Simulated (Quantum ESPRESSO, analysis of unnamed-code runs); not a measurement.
## A hop of O in SnO2 (P4_2/mnm), charge 0 (Quantum ESPRESSO)

The cell holds 71 atoms: 24 Sn and 47 O. Its edges and angles: a = 9.507 Å, b = 9.507 Å, c = 9.626 Å, α = 90.0°, β = 90.0°, γ = 90.0°. It derives from SnO2 (space group P4_2/mnm). Nearest the centre at fractional (0.500, 0.500, 0.500): O44 at 1.23 Å, Sn67 at 1.68 Å, Sn61 at 1.69 Å, O70 at 2.58 Å, O64 at 2.58 Å, O18 at 2.58 Å, O12 at 2.58 Å, Sn25 at 3.35 Å.

* method: Quantum ESPRESSO plane-wave DFT, PBEsol, GBRV 1.5 PBEsol potentials; relaxation of all atoms of a defect supercell (and 1 further level or step)
* program: Quantum ESPRESSO 7.5
* settings of one run: cutoff 489.805 eV, 313 bands, potential files Sn: sn_pbesol_v1.4.uspp.F.UPF, O: o_pbesol_v1.2.uspp.F.UPF, valence Sn: 14.0, O: 6.0 e, potential kinds Sn: us, O: us, k points zone centre
* cost: 3 runs, 1.8 h in all on 4 MPI ranks of Arm Neoverse V1, shared host (the runs of this entry)
* notes: Limits: sampling at the zone centre alone can move energies of charged and open-shell states by tenths of an eV or more in cells of this size; spin–orbit coupling, which can matter with heavy atoms, is left out. The cutoff of 36 Ry is under the 40 Ry advised for these potentials.
* barrier forward: 1.60 eV
* barrier backward: 1.60 eV
* end less start: 0.00 eV
* hop length: 2.48 Å
* band iterations, as the log counts them: 21

The top of the band lies 1.60 eV above the start and 1.60 eV above the end, which are alike in energy and neighbours. With an assumed prefactor of 1e13 per second it gives one hop a second along this one path at about 620 K; whether such hops link up through the crystal wasn't checked.

[Hosts, paths, dates, database ids (printed as entryN), source tags and the programs' standing remarks are cut or masked in the printed files.]
